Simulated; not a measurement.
# Bi_F in KF (Fm-3m), charge −2

Aim: the structure, spin and electronic states of Bi_F in KF (Fm-3m) with charge −2. The model is a cell of 54 host atoms with 1 F taken out and 1 Bi put in.

Calculated with an electronic-structure code; plane-wave PAW DFT, PBEsol; relaxation and single points of a defect supercell at fixed charge in a uniform background.

### Step 1. The starting structure

The cell holds 54 atoms: 27 K, 26 F and 1 Bi. Its edges and angles: a = 11.262 Å, b = 11.262 Å, c = 11.262 Å, α = 60.0°, β = 60.0°, γ = 60.0°. It derives from KF (space group Fm-3m). Nearest the centre at fractional (0.500, 0.500, 0.500): Bi28 at 0.00 Å, K29 at 2.65 Å, K35 at 2.65 Å, K51 at 2.65 Å, K47 at 2.65 Å, K45 at 2.65 Å, K33 at 2.65 Å, F12 at 3.75 Å. The cell carries charge −2.

Known beforehand: the electronic dielectric constant, 2.02, and the static one, 6.21, from a response run on this crystal (DFPT, PBEsol) at that run's own cell.

The cell's shortest repeat is 11.3 Å.

### Step 2. Relaxation, PBEsol

Each atom starts 0.05 Å or so off its site in a random direction: a symmetric start keeps its symmetry, and would miss off-centre moves and Jahn–Teller distortions. Forces are taken at one point at (¼, ¼, ¼). The cell holds 2 electrons more than the neutral one, with a uniform background that keeps it neutral on the whole.

qm2.relax/input.yaml reads:

```yaml
crystal:
  lattice:
    - [0.0, 7.9632402, 7.9632402]
    - [7.9632402, 0.0, 7.9632402]
    - [7.9632402, 7.9632402, 0.0]
  atoms:
    - { symbol: K, position: [0.0, 0.0, 0.0] }
    - { symbol: F, position: [0.16666667, 0.16666667, 0.16666667] }
    - { symbol: K, position: [0.0, 0.0, 0.33333333] }
    - { symbol: F, position: [0.16666667, 0.16666667, 0.5] }
    - { symbol: K, position: [0.0, 0.0, 0.66666667] }
    - { symbol: F, position: [0.16666667, 0.16666667, 0.83333333] }
    - { symbol: K, position: [0.0, 0.33333333, 0.0] }
    - { symbol: F, position: [0.16666667, 0.5, 0.16666667] }
    - { symbol: K, position: [0.0, 0.33333333, 0.33333333] }
    - { symbol: F, position: [0.16666667, 0.5, 0.5] }
    - { symbol: K, position: [0.0, 0.33333333, 0.66666667] }
    - { symbol: F, position: [0.16666667, 0.5, 0.83333333] }
    - { symbol: K, position: [0.0, 0.66666667, 0.0] }
    - { symbol: F, position: [0.16666667, 0.83333333, 0.16666667] }
    - { symbol: K, position: [0.0, 0.66666667, 0.33333333] }
    - { symbol: F, position: [0.16666667, 0.83333333, 0.5] }
    - { symbol: K, position: [0.0, 0.66666667, 0.66666667] }
    - { symbol: F, position: [0.16666667, 0.83333333, 0.83333333] }
    - { symbol: K, position: [0.33333333, 0.0, 0.0] }
    - { symbol: F, position: [0.5, 0.16666667, 0.16666667] }
    - { symbol: K, position: [0.33333333, 0.0, 0.33333333] }
    - { symbol: F, position: [0.5, 0.16666667, 0.5] }
    - { symbol: K, position: [0.33333333, 0.0, 0.66666667] }
    - { symbol: F, position: [0.5, 0.16666667, 0.83333333] }
    - { symbol: K, position: [0.33333333, 0.33333333, 0.0] }
    - { symbol: F, position: [0.5, 0.5, 0.16666667] }
    - { symbol: K, position: [0.33333333, 0.33333333, 0.33333333] }
    - { symbol: Bi, position: [0.5, 0.5, 0.5] }
    - { symbol: K, position: [0.33333333, 0.33333333, 0.66666667] }
    - { symbol: F, position: [0.5, 0.5, 0.83333333] }
    - { symbol: K, position: [0.33333333, 0.66666667, 0.0] }
    - { symbol: F, position: [0.5, 0.83333333, 0.16666667] }
    - { symbol: K, position: [0.33333333, 0.66666667, 0.33333333] }
    - { symbol: F, position: [0.5, 0.83333333, 0.5] }
    - { symbol: K, position: [0.33333333, 0.66666667, 0.66666667] }
    - { symbol: F, position: [0.5, 0.83333333, 0.83333333] }
    - { symbol: K, position: [0.66666667, 0.0, 0.0] }
    - { symbol: F, position: [0.83333333, 0.16666667, 0.16666667] }
    - { symbol: K, position: [0.66666667, 0.0, 0.33333333] }
    - { symbol: F, position: [0.83333333, 0.16666667, 0.5] }
    - { symbol: K, position: [0.66666667, 0.0, 0.66666667] }
    - { symbol: F, position: [0.83333333, 0.16666667, 0.83333333] }
    - { symbol: K, position: [0.66666667, 0.33333333, 0.0] }
    - { symbol: F, position: [0.83333333, 0.5, 0.16666667] }
    - { symbol: K, position: [0.66666667, 0.33333333, 0.33333333] }
    - { symbol: F, position: [0.83333333, 0.5, 0.5] }
    - { symbol: K, position: [0.66666667, 0.33333333, 0.66666667] }
    - { symbol: F, position: [0.83333333, 0.5, 0.83333333] }
    - { symbol: K, position: [0.66666667, 0.66666667, 0.0] }
    - { symbol: F, position: [0.83333333, 0.83333333, 0.16666667] }
    - { symbol: K, position: [0.66666667, 0.66666667, 0.33333333] }
    - { symbol: F, position: [0.83333333, 0.83333333, 0.5] }
    - { symbol: K, position: [0.66666667, 0.66666667, 0.66666667] }
    - { symbol: F, position: [0.83333333, 0.83333333, 0.83333333] }
  host:
    repeats: [3, 3, 3]
    atoms:
      - { symbol: K, position: [0.0, 0.0, 0.0] }
      - { symbol: F, position: [0.5, 0.5, 0.5] }
total_charge: -2
basis:
  ecutwfc: 420
  xc_grid: 2
hamiltonian:
  xc: pbesol
  pseudopotentials: { kind: paw, paw: { folder: soft_1 }, xc_functional: pbe }
kpoints:
  mp_grid: { grid: [1, 1, 1], shift: [0.25, 0.25, 0.25] }
scf:
  occupations: { method: fixed }
  max_iter: 100
output:
  forces: true
  charged_corrections:
    epsilon: 2.02
    static_epsilon: 6.21
    defect_position: [0.5, 0.5, 0.5]
relax:
  f_tol: 0.02
  max_steps: 80
  random_displacement: { amplitude: 0.05, seed: 1369 }
checkpoint:
  write: "../qm2.relax.run"
  compress: false
  write_wavefunctions: true
  write_every: 100000
```

On the command line:

```console
dft run input.yaml --threads 4 --pin off --max-ram 7536MiB --backend cpu --events-out ev --progress --plain --runs-dir out
```

Numbers of over 12 decimals in the logs are rounded to 6 here.

Log:

```text
[... repeated set-up lines and file paths are left out, and long positions are rounded to six places ...]
Engine: dft, x86_64-unknown-linux-gnu
Pseudopotentials: kind: paw
Pseudopotential: K, paw, valence charge 9, recommended cutoff 420 eV (normal), soft_1/K.paw
Pseudopotential: F, paw, valence charge 7, recommended cutoff 420 eV (normal), soft_1/F.paw
Pseudopotential: Bi, paw, valence charge 15, recommended cutoff 420 eV (normal), soft_1/Bi.paw
Functional definition: PBEsol
  exchange = pbesol_x
  correlation = pbesol_c
Crystal: 54 atoms, lattice volume = 1009.949 Å³
Basis set: ecut = 420 eV, 19795 PW (Γ), exchange–correlation on 160×160×160 points (8 copies of the dense FFT grid, shifted against one another)
Bands: 275, of which v1, the nominal top of the filled ones, is band 221 counted from 1 (220 counted from 0)
Symmetry: 1 space group operations
k-points: 1
Non-local potential: K, projectors of the file, l = 0: 3, l = 1: 2, l = 2: 2
Non-local potential: F, projectors of the file, l = 0: 2, l = 1: 2, l = 2: 1
Non-local potential: Bi, projectors of the file, l = 0: 2, l = 1: 2, l = 2: 2, l = 3: 1
PAW form: soft (Blöchl's): semilocal exchange-correlation on the pseudo side does not see the compensation charge
PAW frozen core: K, regenerated for the run's functional, and the local potential with it (the file was generated under x = pbe(κ = 0.804, μ = 0.219515), c = pbe(β = 0.066725))
PAW frozen core: F, regenerated for the run's functional, and the local potential with it (the file was generated under x = pbe(κ = 0.804, μ = 0.219515), c = pbe(β = 0.066725))
PAW frozen core: Bi, regenerated for the run's functional, and the local potential with it (the file was generated under x = pbe(κ = 0.804, μ = 0.219515), c = pbe(β = 0.066725))
PAW one-centre angular grid: K, 110 points (default); XC on 64 Gauss nodes
PAW one-centre angular grid: F, 110 points (default); XC on 64 Gauss nodes
PAW one-centre angular grid: Bi, 590 points (default); XC on 64 Gauss nodes
Initial density: superposition of atomic densities (chi_scale 0.1, normalization cell, long waves kept (reshape's long-wave potential 0.65 eV rms))
Initial wavefunctions: pseudopotential atomic-orbital guess
Functional: x = pbesol(κ = 0.804, μ = 0.123457), c = pbesol(β = 0.046)
SCF iter   1: F=—  HF=-74169.419012 eV  |F-HF|=—  |Δ(HF+E_count)|=         —  Δρ=2.53e-1  dr2=6.59e2  ethr=3.10e-3  ⟨swp⟩=7.0  Hψ=1177  notcnv=0  defer=51
preconditioner: auto → Resta (q_TF=auto, 2.377 Å⁻¹)  ε∞=3.4  [insulator: Δε(μ)=0.457 eV  Ē_g=14.591 eV  n_scr=258 (ndim 8)  ℏωp=22.7 eV  f_vac=0.000  ε∞_Penn≈3.4]
SCF iter   2: F=—  HF=-74063.474406 eV  |F-HF|=—  |Δ(HF+E_count)|=    1.06e2  Δρ=1.35e-1  dr2=1.03e2  ethr=3.10e-3  ⟨swp⟩=4.0  Hψ=611  notcnv=0  defer=49
SCF iter   3: F=—  HF=-74037.750829 eV  |F-HF|=—  |Δ(HF+E_count)|=    2.57e1  Δρ=3.10e-2  dr2=1.11e1  ethr=3.10e-3  ⟨swp⟩=2.0  Hψ=494  notcnv=0  defer=51
SCF iter   4: F=—  HF=-74035.860191 eV  |F-HF|=—  |Δ(HF+E_count)|=    1.89e0  Δρ=1.29e-2  dr2=1.70e0  ethr=2.50e-3  ⟨swp⟩=2.0  Hψ=494  notcnv=0  defer=52
SCF iter   5: F=—  HF=-74035.595967 eV  |F-HF|=—  |Δ(HF+E_count)|=   2.64e-1  Δρ=3.65e-3  dr2=1.05e-1  ethr=3.85e-4  ⟨swp⟩=2.0  Hψ=475  notcnv=0  defer=52
SCF iter   6: F=—  HF=-74035.612928 eV  |F-HF|=—  |Δ(HF+E_count)|=   1.70e-2  Δρ=3.25e-3  dr2=7.32e-2  ethr=2.38e-5  ⟨swp⟩=5.0  Hψ=495  notcnv=0  defer=52
SCF iter   7: F=—  HF=-74035.601861 eV  |F-HF|=—  |Δ(HF+E_count)|=   1.11e-2  Δρ=3.60e-4  dr2=3.14e-3  ethr=1.66e-5  ⟨swp⟩=3.0  Hψ=423  notcnv=0  defer=52
SCF iter   8: F=—  HF=-74035.604547 eV  |F-HF|=—  |Δ(HF+E_count)|=   2.69e-3  Δρ=2.53e-4  dr2=2.50e-3  ethr=7.11e-7  ⟨swp⟩=3.0  Hψ=380  notcnv=0  defer=52
SCF iter   9: F=—  HF=-74035.604222 eV  |F-HF|=—  |Δ(HF+E_count)|=   3.25e-4  Δρ=8.49e-5  dr2=1.69e-4  ethr=5.65e-7  ⟨swp⟩=2.0  Hψ=312  notcnv=0  defer=52
SCF iter  10: F=—  HF=-74035.604211 eV  |F-HF|=—  |Δ(HF+E_count)|=   1.09e-5  Δρ=3.24e-5  dr2=2.20e-5  ethr=3.82e-8  ⟨swp⟩=2.0  Hψ=463  notcnv=0  defer=52
SCF iter  11: F=-74035.604207 eV  HF=-74035.604210 eV  |F-HF|=2.84e-6  |Δ(HF+E_count)|=   1.48e-6  Δρ=2.14e-5  dr2=3.65e-6  ethr=2.26e-9  ⟨swp⟩=5.0  Hψ=706  notcnv=0
SCF 1 converged in 11 iterations: F = -74035.604207 eV  dr2 = 3.65e-6
  greatest PAW one-centre occupation: 0.988 electrons in one spin orbital (limit 2), on the K atom at site 34 (counted from 0), in its partial waves of l = 0
relax step   1: F+E_penalty+E_count = -74035.60420703 eV  Δ(F+E_penalty+E_count) = +0.000e0 eV  max|allowed force component| = 4.344e0 eV/Å  Δτ_max = 0.0000 Å  (11 SCF iters, dr2 threshold 1.00e-5 eV, accepted)
[... the SCF cycles and remarks between the steps are left out from here to the last step ...]
relax step   2: F+E_penalty+E_count = -74038.27762361 eV  Δ(F+E_penalty+E_count) = -2.673e0 eV  max|allowed force component| = 1.344e0 eV/Å  Δτ_max = 0.1949 Å  (7 SCF iters, dr2 threshold 1.00e-4 eV, accepted)
relax step   3: F+E_penalty+E_count = -74040.02151541 eV  Δ(F+E_penalty+E_count) = -1.744e0 eV  max|allowed force component| = 4.415e-1 eV/Å  Δτ_max = 0.1957 Å  (6 SCF iters, dr2 threshold 1.00e-4 eV, accepted)
relax step   4: F+E_penalty+E_count = -74040.08776684 eV  Δ(F+E_penalty+E_count) = -6.625e-2 eV  max|allowed force component| = 1.569e-1 eV/Å  Δτ_max = 0.0550 Å  (6 SCF iters, dr2 threshold 1.86e-5 eV, accepted)
relax step   5: F+E_penalty+E_count = -74040.09608850 eV  Δ(F+E_penalty+E_count) = -8.322e-3 eV  max|allowed force component| = 2.130e-2 eV/Å  Δτ_max = 0.0236 Å  (6 SCF iters, dr2 threshold 2.66e-6 eV, accepted)
SCF iter   1: F=—  HF=-74040.097924 eV  |F-HF|=—  |Δ(HF+E_count)|=         —  Δρ=8.80e-4  dr2=7.76e-3  ethr=1.55e-5  ⟨swp⟩=5.0  Hψ=563  notcnv=0  defer=52
SCF iter   2: F=—  HF=-74040.095334 eV  |F-HF|=—  |Δ(HF+E_count)|=   2.59e-3  Δρ=3.59e-4  dr2=1.28e-3  ethr=1.76e-6  ⟨swp⟩=2.0  Hψ=398  notcnv=0  defer=52
SCF iter   3: F=—  HF=-74040.094862 eV  |F-HF|=—  |Δ(HF+E_count)|=   4.71e-4  Δρ=7.29e-5  dr2=4.27e-5  ethr=2.88e-7  ⟨swp⟩=2.0  Hψ=407  notcnv=0  defer=52
SCF iter   4: F=—  HF=-74040.096312 eV  |F-HF|=—  |Δ(HF+E_count)|=   1.45e-3  Δρ=3.86e-5  dr2=9.58e-6  ethr=9.66e-9  ⟨swp⟩=2.0  Hψ=429  notcnv=0  defer=47
SCF iter   5: F=—  HF=-74040.096310 eV  |F-HF|=—  |Δ(HF+E_count)|=   1.43e-6  Δρ=1.13e-5  dr2=1.10e-6  ethr=2.17e-9  ⟨swp⟩=2.0  Hψ=420  notcnv=0  defer=47
SCF iter   6: F=-74040.096311 eV  HF=-74040.096311 eV  |F-HF|=7.91e-8  |Δ(HF+E_count)|=   3.91e-7  Δρ=2.61e-6  dr2=8.12e-8  ethr=2.26e-11  ⟨swp⟩=2.0  Hψ=904  notcnv=0
SCF 6 converged in 6 iterations: F = -74040.096311 eV  dr2 = 8.12e-8
relax step   6: F+E_penalty+E_count = -74040.09631091 eV  Δ(F+E_penalty+E_count) = -2.224e-4 eV  max|allowed force component| = 1.304e-2 eV/Å  Δτ_max = 0.0146 Å  (6 SCF iters, accepted)
NSCF: frozen V_eff on 1 k-points
the band table was solved once a step of the walk had ended and its energy, with any forces and stress, was formed, with the checks that follow a solve (1200 applications of the Hamiltonian). They found nothing against the state; [...]
SCF converged after 6 iterations
Free energy (F): -74040.096311 eV
Harris-Foulkes:  -74040.096311 eV  (|F-HF|=7.91e-8)
Internal energy: -74040.096311 eV  (E = F + TS)
E sigma→0 (E₀):  -74040.096311 eV
Fermi energy:    7.094536 eV
--- Per-component energies (eV) ---
  E_band       = -3297.409755
  E_kinetic    = 12336.379301
  E_local      = -30429.525630  (includes V_loc(G=0)·N_el)
  E_nonlocal   = 3053.452460
  E_hartree    = 10955.606275
  E_xc         = -5784.741696
  E_vxc        = -7176.562547  (∫ρ·V_xc dr)
  E_paw        = -36235.797187  (= ΣΔE_a)
  E_vpaw       = -2992.386661  (= ΣTr[D̂ρ^β])
  E_aug_tail   = 0.018203  (compensation charges beyond the density's cutoff)
  E_ewald      = -27939.594243
  E_core_change = 4.106206  (= ΣΔE_core)
  E_smearing   = -0.000000  (= −TS)
  E_closure    = -0.000000  (closes the sum)
  E_deformation_potential = -26.949659  (in the stress; not in F)
  Σ components = -74040.096311   (vs F -74040.096311, Δ=0.00e0)
--- Forces (eV/Å), atoms counted from 1 ---
  atom   1  K      0.00027731    -0.00043592    -0.00006609
  atom   2  F      0.00254356    -0.00149621    -0.00146469
  [... 9 atoms left out ...]
  atom  12  F     -0.00090617     0.00001493     0.00120371
  [... 15 atoms left out ...]
  atom  28  Bi     0.00064898     0.00069649    -0.00055816
  atom  29  K     -0.00106331    -0.00703465     0.00127807
  atom  30  F     -0.00000259    -0.00008082    -0.00012391
  [... 1 atom left out ...]
  atom  32  F     -0.00032298     0.01304419    -0.01256260
  atom  33  K     -0.00119293     0.00123637    -0.00774203
  [... 1 atom left out ...]
  atom  35  K     -0.00047353     0.00045966     0.00046408
  [... 9 atoms left out ...]
  atom  45  K      0.00048817     0.00035235    -0.00017774
  [... 1 atom left out ...]
  atom  47  K      0.00055136    -0.00132727     0.00708923
  [... 3 atoms left out ...]
  atom  51  K      0.00100584     0.00690790    -0.00090885
  [... 3 atoms left out ...]
  max |Σ_I F_I| component: 4.13e-5 eV/Å
--- Charged-cell corrections in eV (Makov–Payne, q = -2.000 e, ε = 6.210) ---
  F (periodic)     = -74040.096311  (uncorrected; the corrections below are reported, never added to it)
  E_corr1          = +1.335047  (monopole, q²α_M/2εL)
  F Makov-Payne    = -74038.761264  (F + E_corr1; no measured alignment; for a localised charge, not one spread in a band: unchecked)
  no potential alignment in this run, which stands beside a crystal: run the host's input off dft write-host-input, and read the two finished runs by dft place-levels (neither reads a slab, a wire or a sheet, whose cell leaves a vacuum)
--- Band table (eV) ---
  k-point 0: bands = ["-24.2256", "-24.1859", "-24.1732", "-24.1706", [... 267 left out ...] "12.3563", "12.5007", "12.5028", "12.5600"]
--- Relaxed structure (6 steps of the walk, 6 accepted, 0 SCFs on fresh bases) ---
  F+E_penalty+E_count = -74040.09631091 eV   max|allowed force component| = 1.304e-2 eV/Å
  atoms:
    - { symbol: K, position: [0.001146, -4.258374828147943e-6, -0.001800] }
    - { symbol: F, position: [0.165858, 0.166207, 0.165141] }
    [... 9 atoms left out ...]
    - { symbol: F, position: [0.146964, 0.500177, 0.852549] }
    [... 15 atoms left out ...]
    - { symbol: Bi, position: [0.501982, 0.499632, 0.497195] }
    - { symbol: K, position: [0.310971, 0.312556, 0.689826] }
    - { symbol: F, position: [0.500189, 0.499952, 0.852484] }
    [... 1 atom left out ...]
    - { symbol: F, position: [0.499599, 0.855800, 0.145052] }
    - { symbol: K, position: [0.310172, 0.691303, 0.311320] }
    [... 1 atom left out ...]
    - { symbol: K, position: [0.311634, 0.687992, 0.687513] }
    [... 9 atoms left out ...]
    - { symbol: K, position: [0.690161, 0.310091, 0.309848] }
    [... 1 atom left out ...]
    - { symbol: K, position: [0.687455, 0.311022, 0.689581] }
    [... 3 atoms left out ...]
    - { symbol: K, position: [0.688391, 0.690675, 0.310001] }
    [... 3 atoms left out ...]
```

The job ended after 41 s (4 threads of Intel Xeon Platinum 8488C (Sapphire Rapids), shared host; peak memory 1.9 GiB; 2.5 min of CPU time).

Relaxation path:

| step | energy less that of the first step (eV) | largest force component (eV/Å) |
| --- | --- | --- |
| 1 | 0.0000 | 4.3439 |
| 2 | -2.6734 | 1.3436 |
| 3 | -4.4173 | 0.4415 |
| 4 | -4.4836 | 0.1569 |
| 5 | -4.4919 | 0.0213 |
| 6 | -4.4921 | 0.0130 |

The atoms that moved most (Å, from the sites as typed, ahead of the random displacement, the mean shift of all atoms taken out):

| atom | dx | dy | dz | length |
| --- | --- | --- | --- | --- |
| K45 | -0.369 | 0.005 | -0.003 | 0.369 |
| K51 | 0.009 | -0.008 | 0.359 | 0.359 |
| K33 | 0.024 | -0.355 | 0.007 | 0.356 |
| K47 | 0.008 | 0.352 | -0.017 | 0.353 |
| K29 | 0.022 | 0.011 | -0.349 | 0.350 |
| K35 | 0.339 | -0.002 | -0.008 | 0.339 |
| F44 | -0.172 | 0.001 | 0.171 | 0.243 |
| F32 | 0.010 | -0.171 | 0.171 | 0.242 |

The largest force component ends at 0.0130 eV/Å, within the tolerance of 0.02 eV/Å. The energy fell by 4.49 eV, counted from the randomly displaced start.

Neighbours of Bi28 at the end:

| atom | distance (Å) |
| --- | --- |
| K45 | 3.001 |
| K51 | 3.006 |
| K33 | 3.008 |
| K47 | 3.009 |
| K29 | 3.011 |
| K35 | 3.016 |
| F26 | 3.973 |
| F44 | 3.976 |
| F46 | 3.977 |
| F22 | 3.977 |
| F40 | 3.980 |
| F10 | 3.982 |
| F32 | 3.989 |
| F34 | 3.989 |
| F30 | 3.993 |
| F16 | 3.996 |

(Part 1 of 2 ends here.)

[Logs are printed without paths, hosts, clocks, repeated set-up lines and the standing remarks that a program may print on its own settings, such as how far it seeks lower states.]

[Hosts, paths, dates, database ids (printed as entryN), source tags and the programs' standing remarks are cut or masked in the printed files.]

[A defect's name tells the site on which it was built; relaxed atoms can leave that site.]

[For some hosts the program warned that the k-mesh of the response run may be too coarse for force constants and the static dielectric constant; such warnings are not shown here.]
